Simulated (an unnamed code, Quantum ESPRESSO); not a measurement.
# Angle-resolved view of bilayer T-MoS2, part 6 of 6

Aim: the bands that angle-resolved photoemission would see on bilayer T-MoS2, and the vacuum level.

The unnamed code and Quantum ESPRESSO 7.5; DFT, PBEsol, plane-wave PAW, default files, scalar-relativistic (the session's first sound run).

So far. Step 3 (Bands by layer): The largest force component on a free atom is 0.112 eV/Å. The relaxation held a dispersion term that this run leaves out, so the two needn't agree; the term doesn't enter the levels. At the Fermi level the DOS is 2.05 states/eV a cell, and on the broadened curves Mo 4d holds 57 % of the total there. Step 4 (With spin–orbit coupling): Of the bands kept, 6 cross the Fermi level on this path (spinor bands, one electron each).

**8. Quantum ESPRESSO: bands**

Level of this step: DFT, PBEsol, plane waves, ultrasoft GBRV pseudopotentials, scalar-relativistic (Quantum ESPRESSO).

The bands are solved at chosen points on the fixed potential, and their plane-wave coefficients give each state's share by layer.

bands.in reads:

```
&control
  calculation = 'bands'
  prefix = 'pes'
  outdir = './tmp'
  pseudo_dir = './pp'
  verbosity = 'high'
/
&system
  ibrav = 0
  nat = 6
  ntyp = 2
  ecutwfc = 40.0
  ecutrho = 200.0
  occupations = 'smearing'
  nbnd = 34
  smearing = 'fd'
  degauss = 0.00147
/
&electrons
  conv_thr = 6e-09
  mixing_beta = 0.3
  electron_maxstep = 120
  mixing_mode = 'local-TF'
  diago_full_acc = .true.
/
ATOMIC_SPECIES
S 32.0600 s_pbesol_v1.4.uspp.F.UPF
Mo 95.9500 mo_pbesol_v1.uspp.F.UPF
CELL_PARAMETERS angstrom
 3.080406096 -0.000000000 -0.000000000
 -1.540203048 2.667709933 0.000000000
 -0.000000000 0.000000000 24.172495000
ATOMIC_POSITIONS crystal
S -0.000000000 -0.000000000 0.686183335
Mo 0.333333333 0.666666667 0.619576628
S 0.666666667 0.333333333 0.552658134
S 0.333333333 0.666666667 0.447341866
Mo 0.666666667 0.333333333 0.380423372
S 0.000000000 0.000000000 0.313816665
K_POINTS crystal
48
 0.33333333 0.33333333 0.00000000 1
 0.31666667 0.31666667 0.00000000 1
 0.30000000 0.30000000 0.00000000 1
 0.28333333 0.28333333 0.00000000 1
 0.26666667 0.26666667 0.00000000 1
 0.25000000 0.25000000 0.00000000 1
 ! [... 40 more points ...]
 0.36666667 0.26666667 0.00000000 1
 0.35000000 0.30000000 0.00000000 1
```

The run is started by

```sh
$ OMP_NUM_THREADS=1 mpirun -n 8 pw.x -nk 8 -in bands.in > bands.out
```

Numbers of over 12 decimals in the logs are rounded to 6 here.

The program printed:

```text
[banner, memory and clock lines left out]
Program PWSCF v.7.5 starts

          URL

     Atomic positions and unit cell read from directory:
     ./tmp/pes.save/

     Message from routine setup:
     using ibrav=0 with symmetry is DISCOURAGED, use correct ibrav instead

     G-vector sticks info

     bravais-lattice index     =            0
     lattice parameter (alat)  =       5.8211  a.u.
     unit-cell volume          =    1340.4933 (a.u.)^3
     number of atoms/cell      =            6
     number of atomic types    =            2
     number of electrons       =        52.00
     number of Kohn-Sham states=           34
     kinetic-energy cutoff     =      40.0000  Ry
     charge density cutoff     =     200.0000  Ry
     Exchange-correlation= SLA  PW   PSX  PSC
                           (   1   4  10   8   0   0   0)

     celldm(1)=   5.821124  celldm(2)=   0.000000  celldm(3)=   0.000000
     celldm(4)=   0.000000  celldm(5)=   0.000000  celldm(6)=   0.000000

     crystal axes: (cart. coord. in units of alat)
               a(1) = (   1.000000  -0.000000  -0.000000 )
               a(2) = (  -0.500000   0.866025   0.000000 )
               a(3) = (  -0.000000   0.000000   7.847178 )

     reciprocal axes: (cart. coord. in units 2 pi/alat)
               b(1) = (  1.000000  0.577350  0.000000 )
               b(2) = (  0.000000  1.154701  0.000000 )
               b(3) = (  0.000000  0.000000  0.127434 )

     PseudoPot. # 1 for S  read from file:
     ./pp/s_pbesol_v1.4.uspp.F.UPF
     Pseudo is Ultrasoft + core correction, Zval =  6.0
     Generated by new atomic code, or converted to UPF format
     Using radial grid of  907 points,  6 beta functions with:
                l(1) =   0
                l(2) =   0
                l(3) =   1
                l(4) =   1
                l(5) =   2
                l(6) =   2
     Q(r) pseudized with  8 coefficients,  rinner =    1.300   1.300   1.300
                                                       1.300   1.300

     PseudoPot. # 2 for Mo read from file:
     ./pp/mo_pbesol_v1.uspp.F.UPF
     Pseudo is Ultrasoft + core correction, Zval = 14.0
     Generated by new atomic code, or converted to UPF format
     Using radial grid of  889 points,  6 beta functions with:
                l(1) =   0
                l(2) =   0
                l(3) =   1
                l(4) =   1
                l(5) =   2
                l(6) =   2
     Q(r) pseudized with  6 coefficients,  rinner =    1.000   1.000   1.000
                                                       1.000   1.000

     atomic species   valence    mass     pseudopotential
     S                 6.00    32.06000     S ( 1.00)
     Mo               14.00    95.95000     Mo( 1.00)

     12 Sym. Ops., with inversion, found

                                    s                        frac. trans.

      isym =  1     identity

 cryst.   s( 1) = (     1          0          0      )
                  (     0          1          0      )
                  (     0          0          1      )

 cart.    s( 1) = (  1.0000000  0.0000000  0.0000000 )
                  (  0.0000000  1.0000000  0.0000000 )
                  (  0.0000000  0.0000000  1.0000000 )

      isym =  2     180 deg rotation - cart. axis [1,0,0]

 cryst.   s( 2) = (     1          0          0      )
                  (    -1         -1          0      )
                  (     0          0         -1      )

 cart.    s( 2) = (  1.0000000  0.0000000  0.0000000 )
                  (  0.0000000 -1.0000000  0.0000000 )
                  (  0.0000000  0.0000000 -1.0000000 )

      isym =  3     120 deg rotation - cryst. axis [0,0,1]

 cryst.   s( 3) = (     0          1          0      )
                  (    -1         -1          0      )
                  (     0          0          1      )

 cart.    s( 3) = ( -0.5000000 -0.8660254  0.0000000 )
                  (  0.8660254 -0.5000000  0.0000000 )
                  (  0.0000000  0.0000000  1.0000000 )

      isym =  4     120 deg rotation - cryst. axis [0,0,-1]

 cryst.   s( 4) = (    -1         -1          0      )
                  (     1          0          0      )
                  (     0          0          1      )

 cart.    s( 4) = ( -0.5000000  0.8660254  0.0000000 )
                  ( -0.8660254 -0.5000000  0.0000000 )
                  (  0.0000000  0.0000000  1.0000000 )

      isym =  5     180 deg rotation - cryst. axis [0,1,0]

 cryst.   s( 5) = (    -1         -1          0      )
[...]
cart.    s( 5) = ( -0.5000000 -0.8660254  0.0000000 )
[...]
isym =  6     180 deg rotation - cryst. axis [1,1,0]

 cryst.   s( 6) = (     0          1          0      )
[...]
cart.    s( 6) = ( -0.5000000  0.8660254  0.0000000 )
[...]
isym =  7     inversion

 cryst.   s( 7) = (    -1          0          0      )
[...]
cart.    s( 7) = ( -1.0000000  0.0000000  0.0000000 )
[...]
isym =  8     inv. 180 deg rotation - cart. axis [1,0,0]

 cryst.   s( 8) = (    -1          0          0      )
[...]
cart.    s( 8) = ( -1.0000000  0.0000000  0.0000000 )
[...]
isym =  9     inv. 120 deg rotation - cryst. axis [0,0,1]

 cryst.   s( 9) = (     0         -1          0      )
[...]
cart.    s( 9) = (  0.5000000  0.8660254  0.0000000 )
[...]
isym = 10     inv. 120 deg rotation - cryst. axis [0,0,-1]

 cryst.   s(10) = (     1          1          0      )
[...]
cart.    s(10) = (  0.5000000 -0.8660254  0.0000000 )
[...]
isym = 11     inv. 180 deg rotation - cryst. axis [0,1,0]

 cryst.   s(11) = (     1          1          0      )
                  (     0         -1          0      )
                  (     0          0          1      )

 cart.    s(11) = (  0.5000000  0.8660254  0.0000000 )
                  (  0.8660254 -0.5000000  0.0000000 )
                  (  0.0000000  0.0000000  1.0000000 )

      isym = 12     inv. 180 deg rotation - cryst. axis [1,1,0]

 cryst.   s(12) = (     0         -1          0      )
                  (    -1          0          0      )
                  (     0          0          1      )

 cart.    s(12) = (  0.5000000 -0.8660254  0.0000000 )
                  ( -0.8660254 -0.5000000  0.0000000 )
                  (  0.0000000  0.0000000  1.0000000 )

   Cartesian axes

     site n.     atom                  positions (alat units)
         1        S      tau(   1) = (   0.0000000   0.0000000   5.3846028  )
[...]
6        S      tau(   6) = (  0.0000000  0.0000000  0.3138167  )

     number of k points=    48  Fermi-Dirac smearing, width (Ry)=  0.0015
                       cart. coord. in units 2pi/alat
        k(    1) = (   0.3333333   0.5773503   0.0000000), wk =   0.0416667
        k(    2) = (   0.3166667   0.5484828   0.0000000), wk =   0.0416667
        k(    3) = (   0.3000000   0.5196152   0.0000000), wk =   0.0416667
        k(    4) = (   0.2833333   0.4907477   0.0000000), wk =   0.0416667
        k(    5) = (   0.2666667   0.4618802   0.0000000), wk =   0.0416667
        k(    6) = (   0.2500000   0.4330127   0.0000000), wk =   0.0416667
        k(    7) = (   0.2333333   0.4041452   0.0000000), wk =   0.0416667
        k(    8) = (   0.2166667   0.3752777   0.0000000), wk =   0.0416667
        k(    9) = (   0.2000000   0.3464102   0.0000000), wk =   0.0416667
        k(   10) = (   0.1833333   0.3175426   0.0000000), wk =   0.0416667
        k(   11) = (   0.1666667   0.2886751   0.0000000), wk =   0.0416667
        k(   12) = (   0.1500000   0.2598076   0.0000000), wk =   0.0416667
        k(   13) = (   0.1333333   0.2309401   0.0000000), wk =   0.0416667
        k(   14) = (   0.1166667   0.2020726   0.0000000), wk =   0.0416667
        k(   15) = (   0.1000000   0.1732051   0.0000000), wk =   0.0416667
        k(   16) = (   0.0833333   0.1443376   0.0000000), wk =   0.0416667
[...]
cryst. coord.
[...]
k(   41) = (   0.4666667   0.0666667   0.0000000), wk =   0.0416667
        k(   42) = (   0.4500000   0.1000000   0.0000000), wk =   0.0416667
        k(   43) = (   0.4333333   0.1333333   0.0000000), wk =   0.0416667
        k(   44) = (   0.4166667   0.1666667   0.0000000), wk =   0.0416667
        k(   45) = (   0.4000000   0.2000000   0.0000000), wk =   0.0416667
        k(   46) = (   0.3833333   0.2333333   0.0000000), wk =   0.0416667
        k(   47) = (   0.3666667   0.2666667   0.0000000), wk =   0.0416667
        k(   48) = (   0.3500000   0.3000000   0.0000000), wk =   0.0416667

     Dense  grid:    63823 G-vectors     FFT dimensions: (  27,  27, 216)

     Smooth grid:    45777 G-vectors     FFT dimensions: (  24,  24, 192)

     The potential is recalculated from file :
     ./tmp/pes.save/charge-density

     negative rho (up, down):  2.844E-03 0.000E+00
     Starting wfcs are   42 randomized atomic wfcs

     Band Structure Calculation
     Davidson diagonalization with overlap

     Computing kpt #:     1  of     6 on this pool

     Computing kpt #:     2  of     6 on this pool

     Computing kpt #:     3  of     6 on this pool

     Computing kpt #:     4  of     6 on this pool

     Computing kpt #:     5  of     6 on this pool

     Computing kpt #:     6  of     6 on this pool

     ethr =  1.15E-11,  avg # of iterations = 40.8

     End of band structure calculation

          k = 0.3333 0.5774 0.0000 (  5712 PWs)   bands (ev):

   -57.8988 -57.8988 -32.2443 -32.2443 -32.2439 -32.2439 -32.0072 -32.0072
    -9.1539  -9.1539  -9.0778  -9.0775  -2.5815  -2.3196  -2.3196  -2.2087
    -2.2087  -2.0637  -0.9274  -0.9274  -0.3229  -0.3227   0.1957   0.1957
     3.6109   4.0441   4.0441   4.3528   4.8816   4.8816   6.6889   6.9780
     6.9780   7.4892

          k = 0.3167 0.5485 0.0000 (  5730 PWs)   bands (ev):

   -57.8991 -57.8991 -32.2683 -32.2683 -32.2172 -32.2172 -32.0077 -32.0077
    -9.2177  -9.1627  -9.0690  -9.0524  -2.6777  -2.4181  -2.3784  -2.2171
    -1.9954  -1.9327  -1.0682  -0.7858  -0.3644  -0.3058   0.1537   0.2840
     3.5608   4.0056   4.0272   4.3264   4.9592   4.9660   6.5204   6.9653
     7.0630   7.5815

          k = 0.3000 0.5196 0.0000 (  5722 PWs)   bands (ev):

   -57.8999 -57.8999 -32.2871 -32.2871 -32.1896 -32.1896 -32.0091 -32.0091
    -9.3073  -9.2091  -9.0816  -9.0298  -2.8098  -2.5896  -2.3458  -2.1695
    -1.7679  -1.6949  -1.1771  -0.6537  -0.4311  -0.2924   0.1663   0.3817
     3.4773   3.9369   3.9623   4.2207   5.1319   5.1841   6.2734   6.8141
     7.2408   7.7885

          k = 0.2833 0.4907 0.0000 (  5744 PWs)   bands (ev):

   -57.9013 -57.9013 -32.2995 -32.2995 -32.1617 -32.1617 -32.0117 -32.0117
    -9.4108  -9.2673  -9.1314  -9.0419  -2.8777  -2.6880  -2.3105  -2.1238
    -1.6058  -1.4321  -1.1585  -0.6519  -0.3514  -0.3177   0.1778   0.4993
     3.4034   3.8533   3.8838   4.0866   5.3114   5.4213   6.0693   6.6234
     7.3986   8.0060

          k = 0.2667 0.4619 0.0000 (  5756 PWs)   bands (ev):

[...]
7.5121   8.1848

          k = 0.2500 0.4330 0.0000 (  5764 PWs)   bands (ev):

[...]
7.5686   8.2930

          k = 0.2333 0.4041 0.0000 (  5752 PWs)   bands (ev):

[...]
7.5636   8.3092

          k = 0.2167 0.3753 0.0000 (  5744 PWs)   bands (ev):

[...]
7.5002   8.2304

          k = 0.2000 0.3464 0.0000 (  5738 PWs)   bands (ev):

[...]
7.3871   8.0710

          k = 0.1833 0.3175 0.0000 (  5732 PWs)   bands (ev):

[...]
7.2356   7.8528

          k = 0.1667 0.2887 0.0000 (  5732 PWs)   bands (ev):

[...]
7.0583   7.5969

          k = 0.1500 0.2598 0.0000 (  5716 PWs)   bands (ev):

[...]
6.8701   7.3224

          k = 0.1333 0.2309 0.0000 (  5690 PWs)   bands (ev):

[...]
6.6889   7.0495

          k = 0.1167 0.2021 0.0000 (  5694 PWs)   bands (ev):

[...]
6.5990   6.8098

          k = 0.1000 0.1732 0.0000 (  5686 PWs)   bands (ev):

[...]
k = 0.0833 0.1443 0.0000 (  5682 PWs)   bands (ev):

[...]
k = 0.4667 0.3464 0.0000 (  5748 PWs)   bands (ev):

[...]
7.8544   8.2730

          k = 0.4500 0.3753 0.0000 (  5732 PWs)   bands (ev):

[...]
7.8650   8.2990

          k = 0.4333 0.4041 0.0000 (  5732 PWs)   bands (ev):

[...]
7.8524   8.2645

          k = 0.4167 0.4330 0.0000 (  5730 PWs)   bands (ev):

[...]
7.8229   8.1606

          k = 0.4000 0.4619 0.0000 (  5734 PWs)   bands (ev):

[...]
7.7784   7.9887

          k = 0.3833 0.4907 0.0000 (  5734 PWs)   bands (ev):

[...]
7.7175   7.7585

          k = 0.3667 0.5196 0.0000 (  5722 PWs)   bands (ev):

   -57.8997 -57.8997 -32.2946 -32.2946 -32.1844 -32.1844 -32.0087 -32.0087
    -9.3146  -9.2395  -9.0353  -8.9933  -2.8664  -2.7270  -2.3680  -2.1295
    -1.7297  -1.6534  -1.0641  -0.8305  -0.4259  -0.1543   0.0337   0.4930
     3.3324   3.7012   4.2698   4.5145   5.0234   5.1061   6.3754   6.6470
     7.4872   7.6383

          k = 0.3500 0.5485 0.0000 (  5720 PWs)   bands (ev):

   -57.8991 -57.8991 -32.2701 -32.2701 -32.2157 -32.2157 -32.0076 -32.0076
    -9.2199  -9.1713  -9.0595  -9.0453  -2.6744  -2.5149  -2.3396  -2.1490
    -2.0656  -1.8869  -1.0365  -0.8337  -0.3591  -0.2822   0.1092   0.3222
     3.5306   3.9295   4.1100   4.3960   4.9203   4.9630   6.5604   6.8269
     7.2002   7.5466

     XML data file, pseudopotentials, collected wavefunctions

```

A(k,E), total over k along the path and E. Zero: Fermi level.

Ten even steps from '0' (0.12 eV⁻¹) to '9' (5.22 eV⁻¹), each cell a mean:
```
432101247775456545443222232234
123433333310001343210011233321
014565310000000011001245554210
342223421000000011235765555543
421000234321011356665211113444
664222236786457654321000000146
445653332236973221100000000134
112345322235763210000000012321
000012333359896432111112233100
000000124684348777655443320000
000002444642124556665433210000
000123226522222444533355542100
123332476432123442244444564321
554546545557875576544422234455
666675342235553214234544445556
545754532232113323432332245655
245334533210001233442333334542
664456543100000134453233333356
975553211221112211244333333469
234321112111111122224310011342
000000000121112100001332234200
000000000001110000000023321000
```
Columns: k along the path (Å⁻¹) from 0 to 3.22; rows upwards: E (eV) from -7.7 to 3.24.

Peaks of A(k,E) at the labelled points: for each region the eleven nearest the zero at most, each over 6 % of that point's highest, and the highest may be left out; weight and spread sum the levels within three half widths or 0.3 eV, so near peaks share levels. Peaks of the spectral function, the first 40 of 67 rows:

| point | weight on | E (eV) | A (1/eV) | weight near the peak | rms spread of levels (eV) |
| --- | --- | --- | --- | --- | --- |
| K | total | -5.86 | 7.304 | 6 | 0.159 |
| K | total | -4.52 | 3.824 | 4 | 0.302 |
| K | total | -3.92 | 4.032 | 4 | 0.259 |
| K | total | -3.42 | 3.792 | 4 | 0.259 |
| K | total | 0.06 | 2.443 | 3 | 0.204 |
| K | total | 0.46 | 4.168 | 4 | 0.264 |
| K | total | 1.28 | 3.67 | 3 | 0.249 |
| K | top | -5.86 | 2.347 | 1.711 | 0.115 |
| K | top | -4.52 | 1.254 | 1.626 | 0.295 |
| K | top | -3.92 | 1.801 | 1.41 | 0.237 |
| K | top | -3.44 | 0.939 | 1.41 | 0.237 |
| K | top | 0.46 | 1.703 | 1.527 | 0.248 |
| K | top | 1.28 | 1.562 | 1.225 | 0.241 |
| K | middle | -5.82 | 2.637 | 2.578 | 0.201 |
| K | middle | -4.54 | 1.317 | 0.732 | 0 |
| K | middle | -3.4 | 1.922 | 1.18 | 0.059 |
| K | middle | 0.02 | 0.719 | 0.664 | 0.216 |
| K | middle | 0.46 | 0.762 | 0.946 | 0.307 |
| K | middle | 0.72 | 0.714 | 0.856 | 0.344 |
| K | middle | 1.26 | 0.548 | 0.551 | 0.264 |
| Γ | total | -7.24 | 1.704 | 1 | 0 |
| Γ | total | -6.3 | 1.73 | 1 | 0 |
| Γ | total | -3.64 | 6.888 | 5 | 0.134 |
| Γ | total | -2.44 | 2.016 | 1 | 0 |
| Γ | total | -1.48 | 2.327 | 1 | 0 |
| Γ | total | -0.76 | 7.078 | 5 | 0.186 |
| Γ | total | -0.28 | 3.803 | 9 | 0.436 |
| Γ | total | 0.14 | 6.103 | 5 | 0.195 |
| Γ | top | -7.24 | 0.565 | 0.326 | 0 |
| Γ | top | -6.3 | 0.724 | 0.425 | 0 |
| Γ | top | -3.64 | 2.699 | 1.902 | 0.124 |
| Γ | top | -2.44 | 0.793 | 0.396 | 0 |
| Γ | top | -1.48 | 0.929 | 0.404 | 0 |
| Γ | top | -0.76 | 2.961 | 1.952 | 0.146 |
| Γ | top | 0.14 | 1.667 | 1.279 | 0.185 |
| Γ | middle | -7.24 | 0.574 | 0.347 | 0 |
| Γ | middle | -6.3 | 0.282 | 0.151 | 0 |
| Γ | middle | -3.64 | 1.491 | 1.196 | 0.156 |
| Γ | middle | -2.44 | 0.43 | 0.207 | 0 |
| Γ | middle | -1.48 | 0.468 | 0.192 | 0 |

Levels are drawn here with a half width of 0.2 eV, so heights of A(k,E) don't compare between steps with other widths.

**9. One cell, several programs**

Each program ran the same cell and functional with its own potentials and basis. Levels are from each run's zero of energy.

```
                      quantity  unnamed    QE
work function, upper face (eV)    5.14   5.14
               level at K (eV)    0.01   0.01
               level at K (eV)    0.44   0.44
               level at K (eV)    0.75   0.75
               level at K (eV)    1.28   1.28
               level at Γ (eV)   -0.75  -0.75
               level at Γ (eV)   -0.29  -0.29
               level at Γ (eV)    0.08   0.08
               level at Γ (eV)    0.24   0.24
               level at M (eV)   -1.54  -1.54
               level at M (eV)   -1.21  -1.22
               level at M (eV)    1.60   1.60
               level at M (eV)    1.60   1.60
```

**10. Results**

| Item | Value |
| --- | --- |
| work function | 5.14 eV |

The Fermi level of bilayer T-MoS2 lies 5.14 eV below the vacuum. At 21.2 eV the valence spectrum has its highest listed peaks within 10.8 eV at 1.2 eV (Mo 4d), 2.8 eV (Mo 4d), 3.6 eV (Mo 4d), 4.3 eV (Mo 4d) and 5.7 eV (Mo 4d). At 1486.7 eV the valence spectrum has its highest listed peaks within 13 eV at 1.2 eV (Mo 4d), 2.8 eV (mixed, Mo 4d leading), 3.6 eV (Mo 4d), 4.3 eV (Mo 4d) and 5.7 eV (Mo 4d), and the deeper S 3s line at 13.3 eV is higher still. The shell named is the one with most of the intensity, cross sections included, not always the one with most states there. In the main run, from 1486.7 eV towards hard X-rays the S 3s share grows by 30 points, as its cross section falls more slowly with photon energy than those of the shells it gains on. With spin-orbit coupling on, the work function stays within 0.02 eV. The plane-wave programs agree on the work function, upper face to 0.01 eV. Over the 12 levels in this table, those of QE differ from the unnamed code's by 0.002 eV on average and 0.003 eV at most, matching each to the nearest level within 0.3 eV. The run has no spin polarisation and ends without a clear gap; magnetic or distorted states weren't searched for. This polytype is metastable: the H form is the stable one, and the T form distorts to T′ in a doubled cell. Small or evenly spaced maxima in the DOS and spectra can be ripples of the k-mesh.

[Logs are printed without paths, hosts, clocks, repeated set-up lines and the standing remarks that a program may print on its own settings, such as how far it seeks lower states.]

[Hosts, paths, dates, database ids (printed as entryN), source tags and the programs' standing remarks are cut or masked in the printed files.]

[Maps of the electrostatic potential energy from the unnamed code leave out the sawtooth potential of an applied field or a dipole correction, so their vacuum need not be flat; work functions include it.]
